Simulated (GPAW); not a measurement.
## MoSe2 (P6_3/mmc): G0W0 with GPAW, start to end

How does a plane-wave GW calculation on MoSe2 (P6_3/mmc) run from the first input to the gap?

Method: PBE and many-body steps on it, plane waves, in GPAW 26.7.0.

Report form: the programs' logs are mostly left out.

The database entry behind the starting cell has ideal inner coordinates that were not refined, so it need not match the best structure at ambient conditions.

**1. The structure**

The structure is hexagonal, space group P6_3/mmc (No. 194). The conventional cell has a = 3.288 Å, b = 3.288 Å, c = 12.900 Å, α = 90.00°, β = 90.00°, γ = 120.00°. Nearest to Mo lie 6 Se at 2.49 Å. Se has 3 Mo at 2.49 Å nearest. Farther neighbours and most contacts between anions are not listed.

As a file:

```
Mo Se
1.0
     3.28800    0.00000    0.00000
    -1.64400    2.84749    0.00000
     0.00000    0.00000   12.90000
Mo Se
2 4
Direct
  0.33333 0.66667 0.25000
  0.66667 0.33333 0.75000
  0.33333 0.66667 0.62500
  0.66667 0.33333 0.12500
  0.33333 0.66667 0.87500
  0.66667 0.33333 0.37500
```

The cell and positions come from the Crystallography Open Database and are kept as given unless a step says otherwise.

**2. Ground state**

This step: GPAW 26.7.0; DFT, PBE, plane waves, PAW.

The ground-state density comes first.

The input, run.py:

```python
import json
import numpy as np
from gpaw.mpi import world
from ase import Atoms
from gpaw import GPAW, PW, FermiDirac

atoms = Atoms(['Mo', 'Mo', 'Se', 'Se', 'Se', 'Se'],
    cell=[[3.2880000000, 0.0000000000, 0.0000000000],
      [-1.6440000000, 2.8474915276, 0.0000000000],
      [0.0000000000, 0.0000000000, 12.9000000000]],
    scaled_positions=[[0.3333333333, 0.6666666667, 0.2500000000],
      [0.6666666667, 0.3333333333, 0.7500000000],
      [0.3333333333, 0.6666666667, 0.6250000000],
      [0.6666666667, 0.3333333333, 0.1250000000],
      [0.3333333333, 0.6666666667, 0.8750000000],
      [0.6666666667, 0.3333333333, 0.3750000000]],
    pbc=(True, True, True))
calc = GPAW(mode=PW(450),
    xc='PBE',
    kpts={'size': (9, 9, 2), 'gamma': True},
    occupations=FermiDirac(0.001),
    nbands=-9,
    convergence={'density': 1e-6, 'bands': -3},
    maxiter=100,
    txt='gs.txt')
atoms.calc = calc
res = {'energy': atoms.get_potential_energy()}
kpts = calc.get_ibz_k_points()
res['kpts'] = kpts
res['eigenvalues'] = [calc.get_eigenvalues(kpt=k) for k in range(len(kpts))]
res['n_electrons'] = calc.get_number_of_electrons()
calc.write('gs.gpw')

if world.rank == 0:
    with open('result.json', 'w') as f:
        json.dump(res, f, default=lambda x: x.tolist())
```

The run is started by

```console
> mpirun -n 8 gpaw python run.py
```

Elapsed: 13 s, on 8 MPI ranks of Intel Xeon 6975P-C (Granite Rapids), shared host; peak memory 1.6 GiB.

Numbers from this step:

```yaml
total_energy: -40.33 eV
gap: 0.8685 eV
k_of_the_valence_top: 0, 0, 0
k_of_the_conduction_bottom: 0.3333, 0.3333, 0
least_direct_gap: 1.361 eV
```

The gap is indirect, with the least direct gap 0.49 eV higher.

**3. Bands along the symmetry lines**

The cheap functional maps the bands first; the places of the edges decide which points the dearer methods must see.

The input, run.py:

```python
import json
import numpy as np
from gpaw.mpi import world
from gpaw import GPAW

path = [[0.000000, 0.000000, 0.000000],
    [0.062500, 0.000000, 0.000000],
    [0.125000, 0.000000, 0.000000],
    [0.187500, 0.000000, 0.000000],
    [0.250000, 0.000000, 0.000000],
    [0.312500, 0.000000, 0.000000],
    [0.375000, 0.000000, 0.000000],
    [0.437500, 0.000000, 0.000000],
    [0.500000, 0.000000, 0.000000],
    [0.479167, 0.041667, 0.000000],
    [0.458333, 0.083333, 0.000000],
    [0.437500, 0.125000, 0.000000],
    [0.416667, 0.166667, 0.000000],
    [0.395833, 0.208333, 0.000000],
    [0.375000, 0.250000, 0.000000],
    [0.354167, 0.291667, 0.000000],
    [0.333333, 0.333333, 0.000000],
    [0.291667, 0.291667, 0.000000],
    [0.250000, 0.250000, 0.000000],
    [0.208333, 0.208333, 0.000000],
    [0.166667, 0.166667, 0.000000],
    [0.125000, 0.125000, 0.000000],
    [0.083333, 0.083333, 0.000000],
    [0.041667, 0.041667, 0.000000],
    [0.000000, 0.000000, 0.000000],
    [0.000000, 0.000000, 0.062500],
    [0.000000, 0.000000, 0.125000],
    [0.000000, 0.000000, 0.187500],
    [0.000000, 0.000000, 0.250000],
    [0.000000, 0.000000, 0.312500],
    [0.000000, 0.000000, 0.375000],
    [0.000000, 0.000000, 0.437500],
    [0.000000, 0.000000, 0.500000],
    [0.062500, 0.000000, 0.500000],
    [0.125000, 0.000000, 0.500000],
    [0.187500, 0.000000, 0.500000],
    [0.250000, 0.000000, 0.500000],
    [0.312500, 0.000000, 0.500000],
    [0.375000, 0.000000, 0.500000],
    [0.437500, 0.000000, 0.500000],
    [0.500000, 0.000000, 0.500000],
    [0.479167, 0.041667, 0.500000],
    [0.458333, 0.083333, 0.500000],
    [0.437500, 0.125000, 0.500000],
    [0.416667, 0.166667, 0.500000],
    [0.395833, 0.208333, 0.500000],
    [0.375000, 0.250000, 0.500000],
    [0.354167, 0.291667, 0.500000],
    [0.333333, 0.333333, 0.500000],
    [0.291667, 0.291667, 0.500000],
    [0.250000, 0.250000, 0.500000],
    [0.208333, 0.208333, 0.500000],
    [0.166667, 0.166667, 0.500000],
    [0.125000, 0.125000, 0.500000],
    [0.083333, 0.083333, 0.500000],
    [0.041667, 0.041667, 0.500000],
    [0.000000, 0.000000, 0.500000],
    [0.500000, 0.000000, 0.500000],
    [0.500000, 0.000000, 0.437500],
    [0.500000, 0.000000, 0.375000],
    [0.500000, 0.000000, 0.312500],
    [0.500000, 0.000000, 0.250000],
    [0.500000, 0.000000, 0.187500],
    [0.500000, 0.000000, 0.125000],
    [0.500000, 0.000000, 0.062500],
    [0.500000, -0.000000, 0.000000],
    [0.333333, 0.333333, 0.500000],
    [0.333333, 0.333333, 0.437500],
    [0.333333, 0.333333, 0.375000],
    [0.333333, 0.333333, 0.312500],
    [0.333333, 0.333333, 0.250000],
    [0.333333, 0.333333, 0.187500],
    [0.333333, 0.333333, 0.125000],
    [0.333333, 0.333333, 0.062500],
    [0.333333, 0.333333, 0.000000]]
calc = GPAW('gs.gpw').fixed_density(kpts=path,
    symmetry='off',
    nbands=36,
    convergence={'bands': 32},
    txt='bands.txt')
res = {}
kpts = calc.get_ibz_k_points()
res['kpts'] = kpts
res['eigenvalues'] = [calc.get_eigenvalues(kpt=k) for k in range(len(kpts))]
res['n_electrons'] = calc.get_number_of_electrons()

if world.rank == 0:
    with open('result.json', 'w') as f:
        json.dump(res, f, default=lambda x: x.tolist())
```

The run is started by

```console
> mpirun -n 8 gpaw python run.py
```

Run time: 20 s. Hardware: 8 MPI ranks; peak memory 1.8 GiB; 2.6 min of CPU time.

Numbers from this step:

```yaml
gap: 0.8685 eV
k_of_the_valence_top: 0, 0, 0
k_of_the_conduction_bottom: 0.3333, 0.3333, 0
least_direct_gap: 1.361 eV
```

The gap is 0.869 eV, as in the run before at this level.

The electronic bands at the labelled points (eV, zero at the top of the highest filled band):

```csv
point,band 23,band 24,band 25,band 26,band 27,band 28,band 29,band 30
Γ,-1.82,-1.08,-0.88,0.00,2.40,2.40,2.45,2.45
halfway,-2.09,-1.37,-1.33,-1.25,1.19,1.73,1.94,1.95
M,-1.41,-1.32,-1.21,-1.21,1.34,1.39,1.70,1.96
halfway,-2.50,-2.11,-0.94,-0.77,1.24,1.34,2.04,2.19
K,-2.45,-2.45,-0.66,-0.49,0.87,0.87,1.75,2.65
halfway,-1.55,-1.31,-1.30,-1.30,0.88,1.61,1.65,1.65
Γ,-1.82,-1.08,-0.88,0.00,2.40,2.40,2.45,2.45
halfway,-1.82,-1.64,-0.49,-0.05,2.41,2.41,2.44,2.44
A,-1.84,-1.84,-0.20,-0.20,2.42,2.42,2.42,2.42
halfway,-1.82,-1.82,-1.25,-1.25,1.51,1.51,1.83,1.83
L,-1.31,-1.31,-1.26,-1.26,1.36,1.36,1.85,1.85
halfway,-2.36,-2.36,-0.85,-0.85,1.29,1.29,2.09,2.09
H,-2.59,-2.59,-0.59,-0.59,0.87,0.87,2.20,2.20
halfway,-1.49,-1.49,-1.30,-1.30,1.19,1.19,1.74,1.74
A,-1.84,-1.84,-0.20,-0.20,2.42,2.42,2.42,2.42
jump to L,-1.31,-1.31,-1.26,-1.26,1.36,1.36,1.85,1.85
halfway,-1.38,-1.30,-1.24,-1.23,1.35,1.38,1.75,1.93
M,-1.41,-1.32,-1.21,-1.21,1.34,1.39,1.70,1.96
jump to H,-2.59,-2.59,-0.59,-0.59,0.87,0.87,2.20,2.20
halfway,-2.51,-2.51,-0.64,-0.52,0.87,0.87,1.88,2.57
K,-2.45,-2.45,-0.66,-0.49,0.87,0.87,1.75,2.65
```

**4. Empty states on the mesh, 6×6×1 mesh, 170 bands**

The sums over transitions need many empty states on a uniform mesh; this step solves for them.

The input, run.py:

```python
import json
import numpy as np
from gpaw.mpi import world
from gpaw import GPAW

calc = GPAW('gs.gpw').fixed_density(kpts={'size': (6, 6, 1), 'gamma': True},
    nbands=198,
    convergence={'bands': 170},
    txt='nscf.txt')
calc.write('full.gpw', mode='all')
res = {}
kpts = calc.get_ibz_k_points()
res['kpts'] = kpts
res['eigenvalues'] = [calc.get_eigenvalues(kpt=k) for k in range(len(kpts))]
res['n_electrons'] = calc.get_number_of_electrons()

if world.rank == 0:
    with open('result.json', 'w') as f:
        json.dump(res, f, default=lambda x: x.tolist())
```

The run is started by

```console
> mpirun -n 8 gpaw python run.py
```

Elapsed: 24 s, on 8 MPI ranks; peak memory 1.6 GiB; 2.9 min of CPU time.

Numbers from this step:

* gap: 0.8685 eV
* k of the valence top: 0, 0, 0
* k of the conduction bottom: 0.3333, 0.3333, 0
* least direct gap: 1.361 eV
* k points computed: 7
* lowest point of the top converged band, above the valence top: 54.8523 eV

On this mesh the gap is 0.869 eV.

**5. Screening and self-energy, 6×6×1 mesh, 160 bands, screening to 70 eV**

G0W0 replaces the xc potential by the self-energy, built once from these orbitals. Only a window of levels is corrected, while the sums run over the empty bands that the input names.

This step: G0W0 on PBE, plane waves, PAW.

The input, run.py:

```python
import json
import numpy as np
from gpaw.mpi import world
from gpaw.response.g0w0 import G0W0

gw = G0W0('full.gpw',
    filename='gw',
    kpts=[0, 4],
    bands=(24, 28),
    ecut=70,
    nbands=160,
    integrate_gamma='WS',
    ppa=True)
gw.calculate()
res = {mode: {k: v for k, v in r.items() if k != 'sigma_eskwn'}
       for mode, r in gw.all_results.items()}

if world.rank == 0:
    with open('result.json', 'w') as f:
        json.dump(res, f, default=lambda x: x.tolist())
```

The run is started by

```console
> mpirun -n 8 gpaw python run.py
```

Elapsed: 51 s, on 8 MPI ranks; peak memory 2.9 GiB; 6.7 min of CPU time.

This step gave:

```
G0W0 gap on the points computed              : 1.421 eV
least direct G0W0 gap on the computed points : 1.872 eV
Z at the valence top                         : 0.7825
Z at the conduction bottom                   : 0.7773
starting gap on the mesh                     : 0.8685 eV
k of the valence top                         : 0, 0, 0
k of the conduction bottom                   : 0.3333, 0.3333, 0
```

The gap on the mesh goes from 0.87 eV to 1.42 eV, a correction of +0.55 eV.

Limits: finite bands, cutoff and mesh; no spin-orbit coupling; coarse k mesh. v1 is the top filled band, c1 the lowest empty one. The levels before and after the correction (eV, zero at the valence-band top of each column):

```
           conduction bottom  valence top
Kohn-Sham               0.87         0.00
     G0W0               1.42         0.00
```

```
                           level  energy (eV)
Kohn-Sham                   Γ v2       -0.876
Kohn-Sham                   Γ v1        0.000
Kohn-Sham                Γ c1-c2        2.401
Kohn-Sham     (0.333 0.333 0) v2       -0.662
Kohn-Sham     (0.333 0.333 0) v1       -0.492
Kohn-Sham  (0.333 0.333 0) c1-c2        0.869
     G0W0                   Γ v2       -1.507
     G0W0                   Γ v1        0.000
     G0W0                Γ c1-c2        2.727
     G0W0     (0.333 0.333 0) v2       -0.682
     G0W0     (0.333 0.333 0) v1       -0.452
     G0W0  (0.333 0.333 0) c1-c2        1.421
```

**6. Where the time went**

Times are wall times on 8 MPI ranks of Intel Xeon 6975P-C (Granite Rapids), shared host, good to a factor of about two.

```csv
step,time,share,memory (GiB)
ground state,13 s,12 %,1.6
bands along the symmetry lines,20 s,19 %,1.8
empty states on the mesh,24 s,22 %,1.6
screening and self-energy,51 s,47 %,2.9
```

**7. Results**

| Item | Value |
| --- | --- |
| PBE gap | 0.87 eV, indirect |
| G0W0 gap on the mesh | 1.42 eV |
| GW settings | 6×6×1 mesh, 160 bands, screening to 70 eV, Godby-Needs plasmon pole |
| known limits | not at the basis limit; no spin-orbit coupling; coarse k mesh |

What this shows: G0W0 moves the gap on the mesh from 0.87 eV to 1.42 eV (+0.55 eV), with Z of 0.78 and 0.78 at the edges. Only 2 of the mesh's irreducible points were corrected, so a valley elsewhere could overtake. The dearest step here is «screening and self-energy». Bands and cutoff are finite, so the gap is not at the basis limit. The miss can reach some tenths of an eV and take either sign; the mesh is an error of its own. These stock PAW sets were not made for GW; the filled d or f shell of Se lies in the frozen core, which bears on start and correction. In the G0W0 run levels were corrected at 2 k points alone, so a gap called «on the mesh» is the least over those, and an edge elsewhere would be missed. The 6×6×1 mesh is coarse for this cell, which bears on the long-range parts of exchange and screening. The many-body steps are scalar-relativistic: spin-orbit coupling is not in them.

[Paths, hosts, dates, memory and timing lines, banners, echoed tables and standing remarks are left out of the program output.]

[Logs are printed without paths, hosts, clocks, repeated set-up lines and the standing remarks that a program may print on its own settings, such as how far it seeks lower states.]

[Runs of the session that timed out or met a known fault of the program may be left out.]

[Hosts, paths, dates, database ids (printed as entryN), source tags and the programs' standing remarks are cut or masked in the printed files.]
